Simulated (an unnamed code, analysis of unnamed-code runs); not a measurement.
**Migration in AlGaN2 (P3m1): V_Al hop (3.1 Å), charge −3**

Wanted: path and barrier of a jump of Al in AlGaN2 (P3m1) at charge −3. The case: V_Al hop (3.1 Å), in a cell of 72 host atoms with 1 Al taken out.

Program: the unnamed code. Level of theory: plane-wave PAW DFT, PBEsol; nudged elastic band between two relaxed defect structures at fixed charge in a uniform background. Results are calculated unless marked as measured.

### 1. The starting structure

The cell holds 71 atoms: 17 Al, 18 Ga and 36 N. Cell: a = 9.440 Å, b = 9.440 Å, c = 10.193 Å, α = 90.0°, β = 90.0°, γ = 120.0°. It derives from AlGaN2 (space group P3m1). Nearest the centre at fractional (0.500, 0.667, 0.500): N47 at 1.08 Å, Al41 at 1.57 Å, N67 at 2.46 Å, N44 at 2.46 Å, N39 at 2.47 Å, N15 at 2.47 Å, Ga46 at 2.69 Å, Ga42 at 2.72 Å. The cell carries charge −3.

Structure file:

```xyz
71
Lattice="9.4401 0.0000 0.0000 -4.7200 8.1753 0.0000 0.0000 0.0000 10.1926" Properties=species:S:1:pos:R:3 pbc="T T T"
Al    0.0000    0.0000    5.0939
Ga    1.5733    0.9084    2.5339
N     1.5733    0.9084    0.5736
N     0.0000    0.0000    3.1959
Al    0.0000    0.0000   10.1902
Ga    1.5733    0.9084    7.6302
N     1.5733    0.9084    5.6700
N     0.0000    0.0000    8.2923
Al   -1.5733    2.7251    5.0939
Ga    0.0000    3.6335    2.5339
N     0.0000    3.6335    0.5736
N    -1.5733    2.7251    3.1959
Al   -1.5733    2.7251   10.1902
Ga    0.0000    3.6335    7.6302
N     0.0000    3.6335    5.6700
N    -1.5733    2.7251    8.2923
Al   -3.1467    5.4502    5.0939
Ga   -1.5733    6.3586    2.5339
N    -1.5733    6.3586    0.5736
N    -3.1467    5.4502    3.1959
Al   -3.1467    5.4502   10.1902
Ga   -1.5733    6.3586    7.6302
N    -1.5733    6.3586    5.6700
N    -3.1467    5.4502    8.2923
Al    3.1467    0.0000    5.0939
Ga    4.7200    0.9084    2.5339
N     4.7200    0.9084    0.5736
N     3.1467    0.0000    3.1959
Al    3.1467    0.0000   10.1902
Ga    4.7200    0.9084    7.6302
N     4.7200    0.9084    5.6700
N     3.1467    0.0000    8.2923
Al    1.5733    2.7251    5.0939
Ga    3.1467    3.6335    2.5339
N     3.1467    3.6335    0.5736
N     1.5733    2.7251    3.1959
Al    1.5733    2.7251   10.1902
Ga    3.1467    3.6335    7.6302
N     3.1467    3.6335    5.6700
N     1.5733    2.7251    8.2923
Al    0.0000    5.4502    5.0939
Ga    1.5733    6.3586    2.5339
N     1.5733    6.3586    0.5736
N     0.0000    5.4502    3.1959
Al    0.0000    5.4502   10.1902
Ga    1.5733    6.3586    7.6302
N     1.5733    6.3586    5.6700
N     0.0000    5.4502    8.2923
Al    6.2934    0.0000    5.0939
Ga    7.8667    0.9084    2.5339
N     7.8667    0.9084    0.5736
N     6.2934    0.0000    3.1959
Al    6.2934    0.0000   10.1902
Ga    7.8667    0.9084    7.6302
N     7.8667    0.9084    5.6700
N     6.2934    0.0000    8.2923
Al    4.7200    2.7251    5.0939
Ga    6.2934    3.6335    2.5339
N     6.2934    3.6335    0.5736
N     4.7200    2.7251    3.1959
Al    4.7200    2.7251   10.1902
Ga    6.2934    3.6335    7.6302
N     6.2934    3.6335    5.6700
N     4.7200    2.7251    8.2923
Ga    4.7200    6.3586    2.5339
N     4.7200    6.3586    0.5736
N     3.1467    5.4502    3.1959
Al    3.1467    5.4502   10.1902
Ga    4.7200    6.3586    7.6302
N     4.7200    6.3586    5.6700
N     3.1467    5.4502    8.2923
```

The cell's shortest repeat is 9.4 Å.

### 2. Relaxation of the start point, charge −3

The ends come first: from an unrelaxed start the top is counted from too high an energy, and the barrier comes out too low. Small random displacements break the symmetry of the ideal sites, so that the defect can distort if it gains by it. The charge of −3 is set by the electron count, and a uniform background keeps the cell neutral.

The input, qm3_c72k1s.start/input.yaml:

```yaml
crystal:
  lattice:
    - [9.44005648, 0.0, 0.0]
    - [-4.72002824, 8.17532872, 0.0]
    - [0.0, 0.0, 10.19263602]
  atoms:
    - { symbol: Al, position: [0.0, 0.0, 0.49976451] }
    - { symbol: Ga, position: [0.22222222, 0.11111111, 0.24860215] }
    - { symbol: "N", position: [0.22222222, 0.11111111, 0.05627952] }
    - { symbol: "N", position: [0.0, 0.0, 0.31355382] }
    - { symbol: Al, position: [0.0, 0.0, 0.99976451] }
    - { symbol: Ga, position: [0.22222222, 0.11111111, 0.74860215] }
    - { symbol: "N", position: [0.22222222, 0.11111111, 0.55627952] }
    - { symbol: "N", position: [0.0, 0.0, 0.81355382] }
    - { symbol: Al, position: [0.0, 0.33333333, 0.49976451] }
    - { symbol: Ga, position: [0.22222222, 0.44444444, 0.24860215] }
    - { symbol: "N", position: [0.22222222, 0.44444444, 0.05627952] }
    - { symbol: "N", position: [0.0, 0.33333333, 0.31355382] }
    - { symbol: Al, position: [0.0, 0.33333333, 0.99976451] }
    - { symbol: Ga, position: [0.22222222, 0.44444444, 0.74860215] }
    - { symbol: "N", position: [0.22222222, 0.44444444, 0.55627952] }
    - { symbol: "N", position: [0.0, 0.33333333, 0.81355382] }
    - { symbol: Al, position: [0.0, 0.66666667, 0.49976451] }
    - { symbol: Ga, position: [0.22222222, 0.77777778, 0.24860215] }
    - { symbol: "N", position: [0.22222222, 0.77777778, 0.05627952] }
    - { symbol: "N", position: [0.0, 0.66666667, 0.31355382] }
    - { symbol: Al, position: [0.0, 0.66666667, 0.99976451] }
    - { symbol: Ga, position: [0.22222222, 0.77777778, 0.74860215] }
    - { symbol: "N", position: [0.22222222, 0.77777778, 0.55627952] }
    - { symbol: "N", position: [0.0, 0.66666667, 0.81355382] }
    - { symbol: Al, position: [0.33333333, 0.0, 0.49976451] }
    - { symbol: Ga, position: [0.55555556, 0.11111111, 0.24860215] }
    - { symbol: "N", position: [0.55555556, 0.11111111, 0.05627952] }
    - { symbol: "N", position: [0.33333333, 0.0, 0.31355382] }
    - { symbol: Al, position: [0.33333333, 0.0, 0.99976451] }
    - { symbol: Ga, position: [0.55555556, 0.11111111, 0.74860215] }
    - { symbol: "N", position: [0.55555556, 0.11111111, 0.55627952] }
    - { symbol: "N", position: [0.33333333, 0.0, 0.81355382] }
    - { symbol: Al, position: [0.33333333, 0.33333333, 0.49976451] }
    - { symbol: Ga, position: [0.55555556, 0.44444444, 0.24860215] }
    - { symbol: "N", position: [0.55555556, 0.44444444, 0.05627952] }
    - { symbol: "N", position: [0.33333333, 0.33333333, 0.31355382] }
    - { symbol: Al, position: [0.33333333, 0.33333333, 0.99976451] }
    - { symbol: Ga, position: [0.55555556, 0.44444444, 0.74860215] }
    - { symbol: "N", position: [0.55555556, 0.44444444, 0.55627952] }
    - { symbol: "N", position: [0.33333333, 0.33333333, 0.81355382] }
    - { symbol: Al, position: [0.33333333, 0.66666667, 0.49976451] }
    - { symbol: Ga, position: [0.55555556, 0.77777778, 0.24860215] }
    - { symbol: "N", position: [0.55555556, 0.77777778, 0.05627952] }
    - { symbol: "N", position: [0.33333333, 0.66666667, 0.31355382] }
    - { symbol: Al, position: [0.33333333, 0.66666667, 0.99976451] }
    - { symbol: Ga, position: [0.55555556, 0.77777778, 0.74860215] }
    - { symbol: "N", position: [0.55555556, 0.77777778, 0.55627952] }
    - { symbol: "N", position: [0.33333333, 0.66666667, 0.81355382] }
    - { symbol: Al, position: [0.66666667, 0.0, 0.49976451] }
    - { symbol: Ga, position: [0.88888889, 0.11111111, 0.24860215] }
    - { symbol: "N", position: [0.88888889, 0.11111111, 0.05627952] }
    - { symbol: "N", position: [0.66666667, 0.0, 0.31355382] }
    - { symbol: Al, position: [0.66666667, 0.0, 0.99976451] }
    - { symbol: Ga, position: [0.88888889, 0.11111111, 0.74860215] }
    - { symbol: "N", position: [0.88888889, 0.11111111, 0.55627952] }
    - { symbol: "N", position: [0.66666667, 0.0, 0.81355382] }
    - { symbol: Al, position: [0.66666667, 0.33333333, 0.49976451] }
    - { symbol: Ga, position: [0.88888889, 0.44444444, 0.24860215] }
    - { symbol: "N", position: [0.88888889, 0.44444444, 0.05627952] }
    - { symbol: "N", position: [0.66666667, 0.33333333, 0.31355382] }
    - { symbol: Al, position: [0.66666667, 0.33333333, 0.99976451] }
    - { symbol: Ga, position: [0.88888889, 0.44444444, 0.74860215] }
    - { symbol: "N", position: [0.88888889, 0.44444444, 0.55627952] }
    - { symbol: "N", position: [0.66666667, 0.33333333, 0.81355382] }
    - { symbol: Ga, position: [0.88888889, 0.77777778, 0.24860215] }
    - { symbol: "N", position: [0.88888889, 0.77777778, 0.05627952] }
    - { symbol: "N", position: [0.66666667, 0.66666667, 0.31355382] }
    - { symbol: Al, position: [0.66666667, 0.66666667, 0.99976451] }
    - { symbol: Ga, position: [0.88888889, 0.77777778, 0.74860215] }
    - { symbol: "N", position: [0.88888889, 0.77777778, 0.55627952] }
    - { symbol: "N", position: [0.66666667, 0.66666667, 0.81355382] }
total_charge: -3
basis:
  ecutwfc: 420
  xc_grid: 2
hamiltonian:
  xc: pbesol
kpoints:
  mp_grid: { grid: [1, 1, 1], shift: [0.25, 0.25, 0.25] }
scf:
  occupations: { method: fixed }
  max_iter: 120
output:
  forces: true
relax:
  f_tol: 0.02
  max_steps: 70
  random_displacement: { amplitude: 0.03, seed: 5964 }
```

Command:

```sh
dft run input.yaml --threads 4 --pin off --max-ram 14131MiB --backend cpu --events-out ev --progress --plain --runs-dir out
```

Numbers of over 12 decimals in the logs are rounded to 6 here.

Output:

```text
[... repeated set-up lines and file paths are left out, and long positions are rounded to six places ...]
The last accepted step is kept in <dir> (removed where the run ends without a failure and the disk answers)
Engine: dft, aarch64-unknown-linux-gnu
Pseudopotentials: kind: paw
Pseudopotential: Al, paw, valence charge 3, recommended cutoff 420 eV (normal), Al.paw
Pseudopotential: Ga, paw, valence charge 13, recommended cutoff 420 eV (normal), Ga.paw
Pseudopotential: N, paw, valence charge 5, recommended cutoff 420 eV (normal), N.paw
Functional definition: PBEsol
  exchange = pbesol_x
  correlation = pbesol_c
Crystal: 71 atoms, lattice volume = 786.622 Å³
Basis set: ecut = 420 eV, 15335 PW (Γ), exchange–correlation on 128×128×144 points (8 copies of the dense FFT grid, shifted against one another)
Bands: 305, of which v1, the nominal top of the filled ones, is band 234 counted from 1 (233 counted from 0)
Symmetry: 1 space group operations
k-points: 1
Non-local potential: Al, projectors of the file, l = 0: 2, l = 1: 2, l = 2: 1
Non-local potential: Ga, projectors of the file, l = 0: 2, l = 1: 2, l = 2: 3, l = 3: 1
Non-local potential: N, projectors of the file, l = 0: 2, l = 1: 2, l = 2: 1
PAW form: soft (Blöchl's): semilocal exchange-correlation on the pseudo side does not see the compensation charge
PAW frozen core: Al, regenerated for the run's functional, and the local potential with it (the file was generated under x = pbe(κ = 0.804, μ = 0.219515), c = pbe(β = 0.066725))
PAW frozen core: Ga, regenerated for the run's functional, and the local potential with it (the file was generated under x = pbe(κ = 0.804, μ = 0.219515), c = pbe(β = 0.066725))
PAW frozen core: N, regenerated for the run's functional, and the local potential with it (the file was generated under x = pbe(κ = 0.804, μ = 0.219515), c = pbe(β = 0.066725))
PAW one-centre angular grid: Al, 110 points (default); XC on 64 Gauss nodes
PAW one-centre angular grid: Ga, 590 points (default); XC on 64 Gauss nodes
PAW one-centre angular grid: N, 110 points (default); XC on 64 Gauss nodes
Initial density: superposition of atomic densities (neutral atoms scaled as one to the charged cell's electrons: chi_scale 0, normalization atom), corrected by the library's trained network
Initial wavefunctions: pseudopotential atomic-orbital guess
Functional: x = pbesol(κ = 0.804, μ = 0.123457), c = pbesol(β = 0.046)
SCF iter   1: F=—  HF=-89959.277207 eV  |F-HF|=—  |Δ(HF+E_count)|=         —  Δρ=3.29e-2  dr2=8.43e0  ethr=1.77e-3  ⟨swp⟩=5.0  Hψ=1007  notcnv=0  defer=68
preconditioner: auto → Resta (q_TF=auto, 2.502 Å⁻¹)  ε∞=4.6  [insulator: Δε(μ)=3.391 eV  Ē_g=15.056 eV  n_scr=212 (ndim 8)  ℏωp=28.6 eV  f_vac=0.001  ε∞_Penn≈4.6]
SCF iter   2: F=—  HF=-89956.882956 eV  |F-HF|=—  |Δ(HF+E_count)|=    2.39e0  Δρ=1.04e-2  dr2=9.36e-1  ethr=1.77e-3  ⟨swp⟩=2.0  Hψ=516  notcnv=0  defer=68
SCF iter   3: F=—  HF=-89956.515797 eV  |F-HF|=—  |Δ(HF+E_count)|=   3.67e-1  Δρ=4.79e-3  dr2=3.37e-1  ethr=2.00e-4  ⟨swp⟩=2.0  Hψ=516  notcnv=0  defer=68
automatic band count: iteration 3 solves 304 bands in place of 305: the levels show a gap, and the empty bands left out lie too high to hold charge; the band table lists the bands solved (type scf.n_extra_bands for more)
SCF iter   4: F=—  HF=-89956.419222 eV  |F-HF|=—  |Δ(HF+E_count)|=   9.66e-2  Δρ=1.86e-3  dr2=3.62e-2  ethr=7.20e-5  ⟨swp⟩=2.0  Hψ=442  notcnv=0  defer=68
SCF iter   5: F=—  HF=-89956.415744 eV  |F-HF|=—  |Δ(HF+E_count)|=   3.48e-3  Δρ=9.73e-4  dr2=7.31e-3  ethr=7.73e-6  ⟨swp⟩=2.0  Hψ=516  notcnv=0  defer=68
SCF iter   6: F=—  HF=-89956.414391 eV  |F-HF|=—  |Δ(HF+E_count)|=   1.35e-3  Δρ=3.93e-4  dr2=1.34e-3  ethr=1.56e-6  ⟨swp⟩=2.0  Hψ=442  notcnv=0  defer=68
SCF iter   7: F=—  HF=-89956.414087 eV  |F-HF|=—  |Δ(HF+E_count)|=   3.04e-4  Δρ=1.11e-4  dr2=1.12e-4  ethr=2.85e-7  ⟨swp⟩=3.0  Hψ=465  notcnv=0  defer=68
SCF iter   8: F=—  HF=-89956.414150 eV  |F-HF|=—  |Δ(HF+E_count)|=   6.29e-5  Δρ=4.67e-5  dr2=1.71e-5  ethr=2.40e-8  ⟨swp⟩=2.0  Hψ=464  notcnv=0  defer=68
SCF iter   9: F=-89956.414149 eV  HF=-89956.414152 eV  |F-HF|=3.04e-6  |Δ(HF+E_count)|=   2.10e-6  Δρ=2.21e-5  dr2=4.04e-6  ethr=2.14e-9  ⟨swp⟩=4.0  Hψ=888  notcnv=0
SCF 1 converged in 9 iterations: F = -89956.414149 eV  dr2 = 4.04e-6
  greatest PAW one-centre occupation: 0.996 electrons in one spin orbital (limit 2), on the Ga atom at site 33 (counted from 0), in its partial waves of l = 2
relax step   1: F+E_penalty+E_count = -89956.41414857 eV  Δ(F+E_penalty+E_count) = +0.000e0 eV  max|allowed force component| = 2.808e0 eV/Å  Δτ_max = 0.0000 Å  (9 SCF iters, dr2 threshold 1.00e-5 eV, accepted)
[... the SCF cycles and remarks between the steps are left out from here to the last step ...]
relax step   2: F+E_penalty+E_count = -89958.12313431 eV  Δ(F+E_penalty+E_count) = -1.709e0 eV  max|allowed force component| = 1.334e0 eV/Å  Δτ_max = 0.1023 Å  (6 SCF iters, dr2 threshold 1.00e-4 eV, accepted)
relax step   3: F+E_penalty+E_count = -89958.66950289 eV  Δ(F+E_penalty+E_count) = -5.464e-1 eV  max|allowed force component| = 3.440e-1 eV/Å  Δτ_max = 0.2000 Å  (6 SCF iters, dr2 threshold 1.00e-4 eV, accepted)
relax step   4: F+E_penalty+E_count = -89958.72219791 eV  Δ(F+E_penalty+E_count) = -5.270e-2 eV  max|allowed force component| = 9.691e-2 eV/Å  Δτ_max = 0.0332 Å  (6 SCF iters, dr2 threshold 7.86e-6 eV, accepted)
relax step   5: F+E_penalty+E_count = -89958.72225433 eV  Δ(F+E_penalty+E_count) = -5.642e-5 eV  max|allowed force component| = 6.182e-2 eV/Å  Δτ_max = 0.0177 Å  (6 SCF iters, dr2 threshold 6.24e-7 eV, accepted)
SCF iter   1: F=—  HF=-89958.726375 eV  |F-HF|=—  |Δ(HF+E_count)|=         —  Δρ=7.10e-4  dr2=2.57e-3  ethr=5.56e-6  ⟨swp⟩=3.0  Hψ=561  notcnv=0  defer=68
automatic band count: iteration 1 solves 304 bands in place of 305: the levels show a gap, and the empty bands left out lie too high to hold charge; the band table lists the bands solved (type scf.n_extra_bands for more)
SCF iter   2: F=—  HF=-89958.725794 eV  |F-HF|=—  |Δ(HF+E_count)|=   5.80e-4  Δρ=3.84e-4  dr2=8.08e-4  ethr=5.49e-7  ⟨swp⟩=2.0  Hψ=316  notcnv=0  defer=68
SCF iter   3: F=—  HF=-89958.725576 eV  |F-HF|=—  |Δ(HF+E_count)|=   2.18e-4  Δρ=1.04e-4  dr2=8.50e-5  ethr=1.73e-7  ⟨swp⟩=2.0  Hψ=451  notcnv=0  defer=66
SCF iter   4: F=—  HF=-89958.725485 eV  |F-HF|=—  |Δ(HF+E_count)|=   9.07e-5  Δρ=2.81e-5  dr2=3.88e-6  ethr=1.82e-8  ⟨swp⟩=3.0  Hψ=455  notcnv=0  defer=66
SCF iter   5: F=—  HF=-89958.725486 eV  |F-HF|=—  |Δ(HF+E_count)|=   1.49e-7  Δρ=8.46e-6  dr2=5.07e-7  ethr=8.29e-10  ⟨swp⟩=2.0  Hψ=454  notcnv=0  defer=66
SCF iter   6: F=-89958.725486 eV  HF=-89958.725486 eV  |F-HF|=5.53e-10  |Δ(HF+E_count)|=   9.04e-8  Δρ=2.54e-6  dr2=4.04e-8  ethr=2.14e-11  ⟨swp⟩=5.0  Hψ=1004  notcnv=0
SCF 6 converged in 6 iterations: F = -89958.725486 eV  dr2 = 4.04e-8
relax step   6: F+E_penalty+E_count = -89958.72548552 eV  Δ(F+E_penalty+E_count) = -3.231e-3 eV  max|allowed force component| = 1.211e-2 eV/Å  Δτ_max = 0.0116 Å  (6 SCF iters, accepted)
SCF converged after 6 iterations
Free energy (F): -89958.725486 eV
Harris-Foulkes:  -89958.725486 eV  (|F-HF|=5.53e-10)
Internal energy: -89958.725486 eV  (E = F + TS)
E sigma→0 (E₀):  -89958.725486 eV
Fermi energy:    9.219944 eV
--- Per-component energies (eV) ---
  E_band       = -144.067396
  E_kinetic    = 7308.753553
  E_local      = -46504.175227  (includes V_loc(G=0)·N_el)
  E_nonlocal   = 9561.356701
  E_hartree    = 21060.210082
  E_xc         = -4099.484200
  E_vxc        = -4350.757578  (∫ρ·V_xc dr)
  E_paw        = -47311.126804  (= ΣΔE_a)
  E_vpaw       = -8279.665181  (= ΣTr[D̂ρ^β])
  E_aug_tail   = 0.002177  (compensation charges beyond the density's cutoff)
  E_ewald      = -29991.132290
  E_core_change = 16.870522  (= ΣΔE_core)
  E_smearing   = -0.000000  (= −TS)
  E_closure    = -0.000000  (closes the sum)
  E_deformation_potential = -51.899062  (in the stress; not in F)
  Σ components = -89958.725486   (vs F -89958.725486, Δ=0.00e0)
--- Forces (eV/Å), atoms counted from 1 ---
  atom   1  Al    -0.00064952     0.00204643     0.00282908
  atom   2  Ga    -0.00181221    -0.00298089     0.00175920
  [... 12 atoms left out ...]
  atom  15  N      0.00410093     0.00182992     0.00166037
  [... 17 atoms left out ...]
  atom  33  Al    -0.00640623    -0.00079949     0.00249247
  [... 5 atoms left out ...]
  atom  39  N      0.00512116     0.00445188    -0.00605774
  [... 1 atom left out ...]
  atom  41  Al    -0.00812522    -0.00085434     0.00284909
  atom  42  Ga     0.00065807     0.00076473     0.00334898
  [... 1 atom left out ...]
  atom  44  N      0.00109502     0.00181154    -0.00147007
  [... 1 atom left out ...]
  atom  46  Ga    -0.00216477     0.00109031     0.00168325
  atom  47  N      0.00483057     0.00664345    -0.00177480
  [... 1 atom left out ...]
  atom  49  Al    -0.00496895    -0.00194962     0.00024232
  [... 17 atoms left out ...]
  atom  67  N      0.00283086     0.00284100     0.00448341
  [... 4 atoms left out ...]
  max |Σ_I F_I| component: 3.07e-4 eV/Å
--- Relaxed structure (6 steps of the walk, 6 accepted, 0 SCFs on fresh bases) ---
  F+E_penalty+E_count = -89958.72548552 eV   max|allowed force component| = 1.211e-2 eV/Å
  atoms:
    - { symbol: Al, position: [-0.003317, -0.005823, 0.501703] }
    - { symbol: Ga, position: [0.221703, 0.111155, 0.250114] }
    [... 12 atoms left out ...]
    - { symbol: N, position: [0.221096, 0.443383, 0.556266] }
    [... 17 atoms left out ...]
    - { symbol: Al, position: [0.338539, 0.336026, 0.501720] }
    [... 5 atoms left out ...]
    - { symbol: N, position: [0.544404, 0.421735, 0.562783] }
    [... 1 atom left out ...]
    - { symbol: Al, position: [0.338772, 0.668644, 0.501822] }
    - { symbol: Ga, position: [0.556578, 0.776282, 0.252423] }
    [... 1 atom left out ...]
    - { symbol: N, position: [0.332005, 0.666157, 0.313677] }
    [... 1 atom left out ...]
    - { symbol: Ga, position: [0.556788, 0.776153, 0.743581] }
    - { symbol: N, position: [0.545173, 0.787587, 0.562604] }
    [... 1 atom left out ...]
    - { symbol: Al, position: [0.664175, -0.005938, 0.501855] }
    [... 17 atoms left out ...]
    - { symbol: N, position: [0.666365, 0.666581, 0.289993] }
    [... 4 atoms left out ...]
```

Wall time 61 s (4 threads of Arm Neoverse V1, shared host); peak memory 1.4 GiB; 3.9 min of CPU time.

The steps of the relaxation:

```csv
step,energy less that of the first step (eV),largest force component (eV/Å)
1,0.0000,2.8083
2,-1.7090,1.3342
3,-2.2554,0.3440
4,-2.3080,0.0969
5,-2.3081,0.0618
6,-2.3113,0.0121
```

The atoms that moved most (Å, from the sites as typed, ahead of the random displacement, the mean shift of all atoms taken out):

```csv
atom,dx,dy,dz,length
N67,-0.003,0.002,-0.243,0.243
N39,0.002,-0.183,0.064,0.194
N70,0.158,0.088,0.063,0.191
N47,-0.144,0.083,0.062,0.178
Al68,0.001,0.000,0.074,0.074
Ga38,-0.002,0.030,-0.055,0.063
Ga69,-0.026,-0.012,-0.055,0.061
Ga46,0.019,-0.011,-0.054,0.058
```

Neighbours of Al41 at the end:

```csv
atom,distance (Å)
N47,1.804
N23,1.909
N44,1.919
N15,1.924
Ga46,3.041
Al49,3.072
Ga22,3.090
Ga42,3.104
Ga14,3.105
Al33,3.139
Al25,3.152
Ga10,3.153
Ga18,3.159
```

Read from the output:

```yaml
free_energy: -89958.7255 eV
r_m_s_move_of_the_farther_half_of_the_atoms: 0.02389 Å
largest_move_from_the_ideal_geometry_of_this_structure_a_common_shift_of_the_far_atoms_taken_out: 0.2442 Å
```

The relaxation gained 2.311 eV and ended with a largest force component of 0.012 eV/Å.

[end of part 1 of 3]

[Logs are printed without paths, hosts, clocks, repeated set-up lines and the standing remarks that a program may print on its own settings, such as how far it seeks lower states.]

[Hosts, paths, dates, database ids (printed as entryN), source tags and the programs' standing remarks are cut or masked in the printed files.]
